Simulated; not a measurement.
```cif
data_inpt3c
_symmetry_space_group_name_H-M 'Pm-3m'
_symmetry_Int_Tables_number 221
_cell_length_a 4.1978
_cell_length_b 4.1978
_cell_length_c 4.1978
_cell_angle_alpha 90.000
_cell_angle_beta 90.000
_cell_angle_gamma 90.000
_cell_volume 73.97
loop_
_atom_site_label
_atom_site_type_symbol
_atom_site_symmetry_multiplicity
_atom_site_Wyckoff_symbol
_atom_site_fract_x
_atom_site_fract_y
_atom_site_fract_z
_atom_site_occupancy
In1 In 1 a 0.00000 0.00000 0.00000 1
Pt1 Pt 3 c 0.50000 0.00000 0.50000 1
C1 C 1 b 0.50000 0.50000 0.50000 1
_calc_subject 'InPt3C (Pm-3m): from the cell to its phonons'
_calc_method 'DFT PBEsol, scalar-relativistic, plane waves, PAW; PAW set soft_1'
_calc_program 'unnamed code'
_calc_settings_of_one_run 'cutoff 420 eV, 8×8×8 k-mesh, 4×4×4 q-mesh, Methfessel-Paxton occupations, smearing width 0.2 eV, PAW set soft 1'
_calc_cost '5 runs, 27 min in all on 4 threads of Arm Neoverse V1, shared host (the runs of this entry)'
_calc_notes 'The program’s warnings: vibrations at or below zero. With no gap, or one that is small against the smearing, the frequencies hang on the k mesh and the smearing, most of all near Kohn anomalies. The phonon runs are without spin polarisation, although the cell has an odd electron count. Spin-orbit coupling is left out, which can matter for the heavy elements here. The PAW files were made for PBE and serve the other functionals too. These are harmonic frequencies at zero temperature: anharmonic shifts, linewidths and thermal expansion are left out.'
_calc_space_group_after_relaxation_within_0p01_a 'Pm-3m'
_calc_volume_per_atom '14.8 Å³'
_calc_electronic_character 'no gap on this mesh'
_calc_highest_optical_mode_at_the_zone_centre_no_lo_to_term '371 cm⁻¹'
_calc_lowest_optical_zone_centre_mode '-65.6 cm⁻¹'
_calc_lowest_mode_on_the_q_mesh_acoustic_modes_at_gamma_apart '-99.8 cm⁻¹'
_calc_highest_frequency_on_the_path_or_at_a_solved_wavevector '628 cm⁻¹'
_calc_imaginary_modes_on_the_4x4x4_q_mesh 'yes'
```

[Logs are printed without paths, hosts, clocks, repeated set-up lines and the standing remarks that a program may print on its own settings, such as how far it seeks lower states.]

[Hosts, paths, dates, database ids (printed as entryN), source tags and the programs' standing remarks are cut or masked in the printed files.]
